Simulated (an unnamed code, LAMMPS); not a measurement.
## Neighbourhoods of single atoms in glassy CaAl2Si6O16 (100 atoms)

Density of this cell: 2.61 g/cm³. The cell holds 100 atoms: 8 Al, 4 Ca, 64 O and 24 Si. Its edges and angles: a = 10.970 Å, b = 10.970 Å, c = 10.970 Å, α = 90.0°, β = 90.0°, γ = 90.0°. 100 atoms (8 Al, 4 Ca, 64 O, 24 Si) placed at random at 2.61 g/cm³, melted at 4500 K for 20 ps at fixed volume with the Morse and Coulomb pair potential with partial charges (Pedone, Malavasi, Menziani, Cormack and Segre, J. Phys. Chem. B 110, 11780 (2006)). Quenched from 4500 K to 300 K at 10 K/ps and fixed volume, held 5 ps.

Method: Kohn-Sham DFT, PBE, PAW (set soft_2), plane waves (unnamed code; cutoff 420 eV, Γ point, fixed occupations), at the geometry as built.

The whole cell was solved; only parts of it are printed.

Local excerpt of 34 atoms (numbers count through the whole input) about Al3, which has 3 bonded neighbours where the commonest count for Al is 4; x, y, z are measured from there.

| atom | x | y | z | distance (Å) | bonds | Löwdin charge (e) | Fx | Fy | Fz (eV/Å) |
| --- | --- | --- | --- | --- | --- | --- | --- | --- | --- |
| Al3 | 0.00 | 0.00 | 0.00 | 0.00 | 3 | 1.43 | 2.45 | -0.06 | -0.28 |
| O28 | -1.29 | -0.52 | -0.93 | 1.67 | 3 | -0.89 | -1.42 | -2.47 | -0.53 |
| O74 | -0.14 | 1.00 | 1.35 | 1.69 | 3 | -0.86 | 0.83 | 0.88 | 1.53 |
| O22 | 1.31 | -1.25 | 0.03 | 1.81 | 2 | -0.82 | -2.05 | 3.31 | 0.17 |
| O58 | -0.69 | 1.84 | -1.03 | 2.22 | 2 | -0.83 | -0.57 | -0.25 | 1.08 |
| Al2 | -2.09 | 0.91 | -1.52 | 2.74 | 4 | 1.36 | 3.02 | 0.90 | -1.49 |
| O34 | 1.36 | 1.15 | -2.18 | 2.82 | 2 | -0.79 | 2.03 | -2.43 | -1.25 |
| Si78 | 0.64 | 2.50 | -1.65 | 3.06 | 4 | 1.70 | 0.17 | -2.08 | 2.58 |
| Si93 | -1.31 | 1.76 | 2.20 | 3.11 | 4 | 1.76 | -1.08 | -3.01 | -0.22 |
| Al6 | -1.66 | -2.14 | -1.68 | 3.19 | 4 | 1.42 | -0.01 | 1.22 | -1.01 |
| Si82 | 2.22 | -2.49 | -0.14 | 3.34 | 4 | 1.76 | 0.45 | -1.94 | 2.15 |
| O26 | 1.33 | -0.77 | 3.05 | 3.41 | 2 | -0.78 | 0.52 | 0.45 | -0.93 |
| O59 | 1.51 | 3.08 | -0.47 | 3.46 | 3 | -1.01 | 1.24 | 1.66 | 1.36 |
| O19 | -2.54 | 2.01 | 1.24 | 3.47 | 2 | -0.79 | 0.34 | 0.12 | 0.63 |
| O36 | -1.23 | -3.23 | -0.48 | 3.50 | 2 | -0.84 | -1.04 | 0.14 | 0.96 |
| O18 | -1.00 | -1.78 | 2.85 | 3.50 | 2 | -0.79 | -0.66 | -0.62 | -1.19 |
| O57 | 3.20 | 1.09 | 1.65 | 3.76 | 3 | -0.78 | -1.59 | -0.55 | 0.77 |
| O17 | -1.91 | 0.59 | 3.23 | 3.80 | 2 | -0.79 | 0.38 | 1.00 | 0.61 |
| O30 | -2.00 | 0.97 | -3.20 | 3.90 | 2 | -0.86 | -0.08 | -0.27 | -0.36 |
| Si91 | 2.34 | 0.46 | 3.15 | 3.95 | 4 | 1.75 | 1.74 | -0.54 | -0.63 |
| O25 | -3.39 | -1.01 | 1.78 | 3.96 | 2 | -0.80 | 0.98 | 0.54 | -1.34 |
| O13 | -3.52 | 1.53 | -1.04 | 3.98 | 3 | -0.91 | -2.94 | 0.02 | 0.71 |
| Ca10 | 1.67 | 3.11 | 1.88 | 4.00 | 8 | 1.81 | -0.08 | 0.25 | -0.46 |
| Si81 | 0.47 | -2.08 | 3.39 | 4.00 | 4 | 1.79 | -1.87 | 2.07 | 2.63 |
| Si100 | 1.99 | 0.31 | -3.47 | 4.01 | 4 | 1.76 | -0.10 | 1.87 | 1.09 |
| Si89 | -2.44 | -1.02 | 3.05 | 4.04 | 4 | 1.74 | 0.47 | 0.28 | 1.69 |
| O31 | 1.29 | -3.85 | -0.16 | 4.06 | 3 | -0.85 | -0.05 | -1.22 | -0.37 |
| O71 | 1.00 | -0.80 | -3.87 | 4.08 | 2 | -0.81 | -1.13 | -1.87 | -0.88 |
| O54 | -0.81 | -2.41 | -3.21 | 4.09 | 2 | -0.82 | -0.49 | -1.25 | 0.60 |
| O44 | 2.87 | -2.57 | -1.61 | 4.17 | 2 | -0.80 | 0.53 | -0.61 | -0.21 |
| O56 | -0.83 | 3.26 | 2.55 | 4.22 | 3 | -0.82 | 1.20 | 2.70 | 0.71 |
| O35 | 1.40 | 1.64 | 3.80 | 4.37 | 3 | -0.82 | -0.08 | 0.68 | -0.55 |
| O47 | -3.39 | -1.86 | -2.03 | 4.37 | 3 | -0.88 | 0.81 | 0.54 | 1.06 |
| Si92 | -0.27 | -4.42 | -0.16 | 4.43 | 4 | 1.75 | 1.26 | -0.95 | -0.92 |

The column of bonds counts only the pairs O-Si within 2.12 Å, O-Al within 2.19 Å, O-Ca within 3.22 Å; other neighbours, such as metal atoms beside each other in a compound, aren't counted, and periodic images can show an atom twice.

A closer look about Si96, which bears the longest force: 46 atoms, nearest first, numbered in the order of the input, with positions taken from that point.

| atom | x | y | z | distance (Å) | bonds | Löwdin charge (e) | Fx | Fy | Fz (eV/Å) |
| --- | --- | --- | --- | --- | --- | --- | --- | --- | --- |
| Si96 | 0.00 | 0.00 | 0.00 | 0.00 | 4 | 1.76 | -3.49 | -0.15 | -2.84 |
| O15 | 1.48 | -0.39 | -0.16 | 1.54 | 2 | -0.77 | 1.95 | -0.01 | -1.36 |
| O27 | -0.81 | -0.13 | 1.42 | 1.64 | 4 | -0.83 | -0.16 | -0.90 | 1.40 |
| O43 | -0.30 | 1.54 | -0.53 | 1.66 | 3 | -0.85 | 0.18 | -1.11 | 0.79 |
| O39 | -0.82 | -1.15 | -0.91 | 1.69 | 2 | -0.80 | 0.61 | 1.05 | 0.18 |
| Si87 | 2.84 | -1.17 | 0.19 | 3.07 | 4 | 1.79 | 1.55 | -0.56 | 2.20 |
| Si95 | -1.62 | 0.70 | 2.61 | 3.15 | 4 | 1.68 | 1.32 | 0.42 | 0.93 |
| Ca9 | -2.84 | 1.61 | -0.22 | 3.27 | 8 | 1.81 | -0.12 | -0.75 | -0.66 |
| Si88 | -1.37 | -2.58 | -1.57 | 3.32 | 4 | 1.74 | 2.68 | -0.89 | 0.49 |
| Al8 | -0.55 | 3.07 | -1.28 | 3.37 | 4 | 1.39 | -0.12 | 0.67 | -1.00 |
| O30 | 2.62 | -1.15 | 1.79 | 3.37 | 2 | -0.86 | -0.08 | -0.27 | -0.36 |
| O14 | -0.60 | 1.87 | 3.03 | 3.61 | 2 | -0.81 | -0.81 | 0.16 | -0.33 |
| Ca12 | -0.47 | -2.20 | 3.07 | 3.80 | 7 | 1.80 | -0.23 | -0.49 | 1.20 |
| O69 | -2.85 | 1.46 | 2.08 | 3.82 | 3 | -1.01 | -2.42 | 1.23 | -0.82 |
| O76 | -0.89 | -3.72 | -0.48 | 3.86 | 2 | -0.85 | -1.02 | -0.06 | -0.09 |
| O68 | -2.71 | 1.31 | -2.43 | 3.87 | 3 | -1.09 | -1.40 | -0.24 | 0.70 |
| O55 | 2.04 | 2.40 | 2.48 | 4.01 | 2 | -0.83 | 0.03 | 0.33 | -0.09 |
| O49 | -2.90 | -2.18 | -1.83 | 4.06 | 2 | -0.78 | -1.36 | 0.41 | 0.47 |
| O13 | 1.09 | -0.59 | 3.95 | 4.14 | 3 | -0.91 | -2.94 | 0.02 | 0.71 |
| O17 | 2.71 | -1.53 | -2.75 | 4.15 | 2 | -0.79 | 0.38 | 1.00 | 0.61 |
| O72 | 4.16 | -0.27 | -0.26 | 4.17 | 2 | -0.79 | -2.55 | -0.35 | 0.13 |
| O24 | -1.97 | 3.69 | -0.44 | 4.20 | 3 | -0.90 | 0.84 | -0.96 | 0.96 |
| O29 | 3.32 | -2.70 | -0.04 | 4.28 | 2 | -0.79 | -1.72 | 1.17 | -1.11 |
| O62 | -4.28 | -0.66 | 0.30 | 4.34 | 3 | -0.80 | 0.73 | 0.57 | 0.12 |
| O61 | -0.79 | 2.96 | -3.09 | 4.35 | 3 | -0.88 | 3.47 | 1.43 | 0.15 |
| O53 | -1.93 | -0.32 | 3.89 | 4.36 | 3 | -0.81 | -0.52 | -0.82 | 0.53 |
| O33 | -2.95 | -2.61 | 1.87 | 4.36 | 3 | -0.80 | 0.64 | -0.22 | -0.02 |
| O70 | 1.43 | -3.80 | -1.65 | 4.38 | 2 | -0.83 | 1.12 | 0.22 | -0.66 |
| Si77 | 0.71 | 2.66 | 3.45 | 4.41 | 4 | 1.74 | 2.95 | 1.06 | -1.53 |
| Al2 | 2.53 | -1.21 | 3.46 | 4.46 | 4 | 1.36 | 3.02 | 0.90 | -1.49 |
| O32 | -0.96 | -3.19 | -3.02 | 4.50 | 2 | -0.81 | -0.42 | 0.52 | -0.58 |
| Si89 | 2.18 | -3.14 | -2.93 | 4.82 | 4 | 1.74 | 0.47 | 0.28 | 1.69 |
| O60 | 0.33 | 4.56 | -1.59 | 4.84 | 3 | -0.88 | 0.72 | -0.44 | -0.18 |
| Al5 | -2.22 | 2.36 | -3.69 | 4.91 | 4 | 1.28 | -0.56 | -0.82 | 1.15 |
| Si100 | -4.36 | -1.81 | 1.52 | 4.96 | 4 | 1.76 | -0.10 | 1.87 | 1.09 |
| Al7 | 0.49 | -4.90 | -0.69 | 4.98 | 4 | 1.38 | -0.63 | 1.71 | -0.80 |
| O52 | -0.50 | -0.18 | -4.98 | 5.01 | 2 | -0.77 | -2.56 | -0.89 | 1.12 |
| Si93 | 3.31 | -0.36 | -3.78 | 5.04 | 4 | 1.76 | -1.08 | -3.01 | -0.22 |
| Al1 | 3.79 | 2.65 | 2.04 | 5.05 | 4 | 1.37 | -1.79 | -0.05 | 1.78 |
| O47 | 1.23 | -3.98 | 2.96 | 5.11 | 3 | -0.88 | 0.81 | 0.54 | 1.06 |
| O19 | 2.07 | -0.11 | -4.74 | 5.17 | 2 | -0.79 | 0.34 | 0.12 | 0.63 |
| O41 | -1.14 | -4.47 | 2.37 | 5.18 | 3 | -0.83 | 1.71 | 0.23 | 0.97 |
| Si91 | -4.02 | -1.66 | -2.83 | 5.19 | 4 | 1.75 | 1.74 | -0.54 | -0.63 |
| O63 | 2.09 | 3.36 | -3.38 | 5.21 | 2 | -0.83 | -1.82 | -0.04 | -0.12 |
| O56 | 3.79 | 1.14 | -3.43 | 5.24 | 3 | -0.82 | 1.20 | 2.70 | 0.71 |
| O66 | 1.03 | 1.87 | 4.86 | 5.31 | 2 | -0.79 | -0.26 | 0.29 | 1.25 |

The column of bonds counts only the pairs O-Si within 2.12 Å, O-Al within 2.19 Å, O-Ca within 3.22 Å; other neighbours, such as metal atoms beside each other in a compound, aren't counted, and periodic images can show an atom twice.

The surroundings of Ca12, one of the 4 Ca atoms, nearest first, numbered as they follow in the input and with coordinates relative to it.

| atom | x | y | z | distance (Å) | bonds | Löwdin charge (e) | Fx | Fy | Fz (eV/Å) |
| --- | --- | --- | --- | --- | --- | --- | --- | --- | --- |
| Ca12 | 0.00 | 0.00 | 0.00 | 0.00 | 7 | 1.80 | -0.23 | -0.49 | 1.20 |
| O73 | -0.44 | -0.91 | 2.14 | 2.37 | 2 | -0.96 | -0.91 | 0.92 | -2.52 |
| O13 | 1.56 | 1.61 | 0.88 | 2.41 | 3 | -0.91 | -2.94 | 0.02 | 0.71 |
| O47 | 1.69 | -1.79 | -0.12 | 2.47 | 3 | -0.88 | 0.81 | 0.54 | 1.06 |
| O41 | -0.67 | -2.27 | -0.71 | 2.47 | 3 | -0.83 | 1.71 | 0.23 | 0.97 |
| O53 | -1.46 | 1.87 | 0.82 | 2.51 | 3 | -0.81 | -0.52 | -0.82 | 0.53 |
| O27 | -0.34 | 2.07 | -1.65 | 2.67 | 4 | -0.83 | -0.16 | -0.90 | 1.40 |
| O33 | -2.48 | -0.42 | -1.20 | 2.79 | 3 | -0.80 | 0.64 | -0.22 | -0.02 |
| Si95 | -1.15 | 2.89 | -0.46 | 3.15 | 4 | 1.68 | 1.32 | 0.42 | 0.93 |
| Si80 | -2.18 | -2.08 | -1.00 | 3.18 | 4 | 1.77 | -1.69 | 1.68 | -0.42 |
| Al2 | 3.00 | 0.98 | 0.39 | 3.18 | 4 | 1.36 | 3.02 | 0.90 | -1.49 |
| Si99 | 0.81 | -3.00 | -0.68 | 3.19 | 4 | 1.74 | 0.09 | -2.05 | -0.47 |
| O30 | 3.08 | 1.04 | -1.28 | 3.50 | 2 | -0.86 | -0.08 | -0.27 | -0.36 |
| O52 | -0.03 | 2.01 | 2.92 | 3.55 | 2 | -0.77 | -2.56 | -0.89 | 1.12 |
| Si83 | 1.32 | 2.45 | 2.28 | 3.60 | 4 | 1.78 | 0.30 | 1.73 | -2.75 |
| Si84 | -1.69 | 2.03 | 2.55 | 3.67 | 4 | 1.74 | 2.89 | -0.44 | -0.47 |
| Si79 | 0.16 | -1.49 | 3.43 | 3.74 | 4 | 1.71 | 1.25 | -1.98 | 3.08 |
| Si96 | 0.47 | 2.20 | -3.07 | 3.80 | 4 | 1.76 | -3.49 | -0.15 | -2.84 |
| O76 | -0.42 | -1.53 | -3.55 | 3.89 | 2 | -0.85 | -1.02 | -0.06 | -0.09 |
| O44 | -3.02 | -2.49 | 0.31 | 3.93 | 2 | -0.80 | 0.53 | -0.61 | -0.21 |
| O28 | 3.80 | -0.44 | 0.98 | 3.95 | 3 | -0.89 | -1.42 | -2.47 | -0.53 |
| Al6 | 3.42 | -2.06 | 0.24 | 4.00 | 4 | 1.42 | -0.01 | 1.22 | -1.01 |
| O14 | -0.14 | 4.07 | -0.04 | 4.07 | 2 | -0.81 | -0.81 | 0.16 | -0.33 |
| O42 | 1.29 | -3.27 | -2.18 | 4.13 | 2 | -0.84 | 0.06 | -0.58 | 0.40 |
| O39 | -0.35 | 1.04 | -3.98 | 4.13 | 2 | -0.80 | 0.61 | 1.05 | 0.18 |
| O25 | 1.70 | -0.94 | 3.69 | 4.17 | 2 | -0.80 | 0.98 | 0.54 | -1.34 |
| O15 | 1.95 | 1.81 | -3.24 | 4.19 | 2 | -0.77 | 1.95 | -0.01 | -1.36 |
| Si100 | -3.90 | 0.39 | -1.56 | 4.21 | 4 | 1.76 | -0.10 | 1.87 | 1.09 |
| O69 | -2.39 | 3.65 | -0.99 | 4.48 | 3 | -1.01 | -2.42 | 1.23 | -0.82 |
| Si87 | 3.30 | 1.03 | -2.88 | 4.50 | 4 | 1.79 | 1.55 | -0.56 | 2.20 |
| O40 | 0.82 | -4.43 | 0.20 | 4.51 | 2 | -0.78 | -0.06 | -0.56 | 0.42 |
| O64 | -2.55 | -3.03 | -2.21 | 4.53 | 2 | -0.78 | -0.95 | -0.73 | -1.24 |
| O19 | 2.54 | 2.08 | 3.16 | 4.56 | 2 | -0.79 | 0.34 | 0.12 | 0.63 |
| O57 | -2.68 | 1.17 | 3.56 | 4.61 | 3 | -0.78 | -1.59 | -0.55 | 0.77 |

The column of bonds counts only the pairs O-Si within 2.12 Å, O-Al within 2.19 Å, O-Ca within 3.22 Å; other neighbours, such as metal atoms beside each other in a compound, aren't counted, and periodic images can show an atom twice.

The surroundings of O68, whose charge lies farthest from its element's mean, nearest first, numbered as they follow in the input and with coordinates relative to it.

| atom | x | y | z | distance (Å) | bonds | Löwdin charge (e) | Fx | Fy | Fz (eV/Å) |
| --- | --- | --- | --- | --- | --- | --- | --- | --- | --- |
| O68 | 0.00 | 0.00 | 0.00 | 0.00 | 3 | -1.09 | -1.40 | -0.24 | 0.70 |
| Al5 | 0.49 | 1.05 | -1.25 | 1.71 | 4 | 1.28 | -0.56 | -0.82 | 1.15 |
| Ca9 | -0.13 | 0.30 | 2.21 | 2.23 | 8 | 1.81 | -0.12 | -0.75 | -0.66 |
| Ca10 | -1.98 | -0.32 | -1.67 | 2.61 | 8 | 1.81 | -0.08 | 0.25 | -0.46 |
| O61 | 1.92 | 1.65 | -0.66 | 2.61 | 3 | -0.88 | 3.47 | 1.43 | 0.15 |
| O20 | 0.28 | 0.05 | -2.65 | 2.66 | 3 | -0.88 | -1.39 | 1.52 | -1.13 |
| O21 | -0.68 | 2.34 | -1.36 | 2.79 | 3 | -0.87 | -0.15 | -4.15 | -1.46 |
| O35 | -2.25 | -1.80 | 0.25 | 2.89 | 3 | -0.82 | -0.08 | 0.68 | -0.55 |
| Al8 | 2.16 | 1.75 | 1.16 | 3.01 | 4 | 1.39 | -0.12 | 0.67 | -1.00 |
| O51 | -2.52 | 0.38 | 1.62 | 3.02 | 3 | -0.83 | 0.72 | 0.34 | 0.16 |
| O57 | -0.44 | -2.34 | -1.90 | 3.05 | 3 | -0.78 | -1.59 | -0.55 | 0.77 |
| O43 | 2.41 | 0.23 | 1.90 | 3.08 | 3 | -0.85 | 0.18 | -1.11 | 0.79 |
| O24 | 0.73 | 2.37 | 2.00 | 3.19 | 3 | -0.90 | 0.84 | -0.96 | 0.96 |
| Si91 | -1.31 | -2.97 | -0.40 | 3.27 | 4 | 1.75 | 1.74 | -0.54 | -0.63 |
| Si84 | 0.55 | -1.48 | -2.92 | 3.32 | 4 | 1.74 | 2.89 | -0.44 | -0.47 |
| Si86 | -2.66 | -1.20 | 1.76 | 3.41 | 4 | 1.74 | 0.59 | -1.71 | -0.54 |
| O39 | 1.89 | -2.47 | 1.52 | 3.46 | 2 | -0.80 | 0.61 | 1.05 | 0.18 |
| O49 | -0.19 | -3.49 | 0.60 | 3.55 | 2 | -0.78 | -1.36 | 0.41 | 0.47 |
| O52 | 2.21 | -1.50 | -2.54 | 3.69 | 2 | -0.77 | -2.56 | -0.89 | 1.12 |
| O62 | -1.57 | -1.97 | 2.73 | 3.72 | 3 | -0.80 | 0.73 | 0.57 | 0.12 |
| O50 | -1.78 | 2.75 | 1.98 | 3.83 | 3 | -0.81 | -1.12 | -0.49 | 0.04 |
| Si96 | 2.71 | -1.31 | 2.43 | 3.87 | 4 | 1.76 | -3.49 | -0.15 | -2.84 |

The column of bonds counts only the pairs O-Si within 2.12 Å, O-Al within 2.19 Å, O-Ca within 3.22 Å; other neighbours, such as metal atoms beside each other in a compound, aren't counted, and periodic images can show an atom twice.

Neighbours are counted within 2.12 Å (O-Si), 2.19 Å (O-Al), 3.22 Å (O-Ca).

Length of the force by element and coordination:

| element | coordination | atoms | mean length of the force (eV/Å) | spread | least | most |
| --- | --- | --- | --- | --- | --- | --- |
| Al | all | 8 | 2.11 | 0.676 | 1.21 | 3.49 |
| Al | 3 | 1 | 2.47 | 0 | 2.47 | 2.47 |
| Al | 4 | 7 | 2.06 | 0.707 | 1.21 | 3.49 |
| Ca | all | 4 | 1.08 | 0.359 | 0.530 | 1.47 |
| Ca | 5 | 1 | 1.47 | 0 | 1.47 | 1.47 |
| Ca | 7 | 1 | 1.32 | 0 | 1.32 | 1.32 |
| Ca | 8 | 2 | 0.768 | 0.237 | 0.530 | 1.01 |
| O | all | 64 | 1.76 | 0.973 | 0.343 | 4.48 |
| O | 2 | 38 | 1.62 | 0.864 | 0.343 | 3.89 |
| O | 3 | 25 | 1.99 | 1.10 | 0.679 | 4.48 |
| O | 4 | 1 | 1.67 | 0 | 1.67 | 1.67 |
| Si | all | 24 | 2.70 | 0.888 | 1.15 | 4.50 |

Löwdin charges by element and coordination (they lack the spilled electrons, 0.069 e an atom on average):

| element | coordination | atoms | mean charge (e) | spread | least | most |
| --- | --- | --- | --- | --- | --- | --- |
| Al | all | 8 | 1.38 | 0.0448 | 1.28 | 1.43 |
| Al | 3 | 1 | 1.43 | 0 | 1.43 | 1.43 |
| Al | 4 | 7 | 1.37 | 0.0419 | 1.28 | 1.42 |
| Ca | all | 4 | 1.81 | 0.0077 | 1.80 | 1.82 |
| Ca | 5 | 1 | 1.82 | 0 | 1.82 | 1.82 |
| Ca | 7 | 1 | 1.80 | 0 | 1.80 | 1.80 |
| Ca | 8 | 2 | 1.81 | 0.0037 | 1.81 | 1.81 |
| O | all | 64 | -0.834 | 0.0607 | -1.09 | -0.766 |
| O | 2 | 38 | -0.809 | 0.0351 | -0.957 | -0.766 |
| O | 3 | 25 | -0.873 | 0.0711 | -1.09 | -0.775 |
| O | 4 | 1 | -0.825 | 0 | -0.825 | -0.825 |
| Si | all | 24 | 1.75 | 0.0275 | 1.68 | 1.79 |

The quench rate of 10 K/ps is many orders above laboratory rates, so the cell is likely richer in defects and strain than a real sample. The force components of 1.3 eV/Å r.m.s. hold both thermal displacement and the mismatch between the potential that made the cell and DFT. The network of bonds at the start is that of the classical potential that made the cell, and needn't be the one that DFT or experiment would give. Only the Γ point is sampled, in a cell whose shortest periodic width is 11 Å. The Löwdin charges lack the electrons that the projection spills, 0.069 e an atom on average.

Measured cost: 11 s on 8 threads of Arm Neoverse V2, shared host (unnamed code, SCF and DOS, PBE, CaAl2Si6O16, 100 atoms, k-mesh 1×1×1, cutoff 420 eV).

[Hosts, paths, dates, database ids (printed as entryN), source tags and the programs' standing remarks are cut or masked in the printed files.]
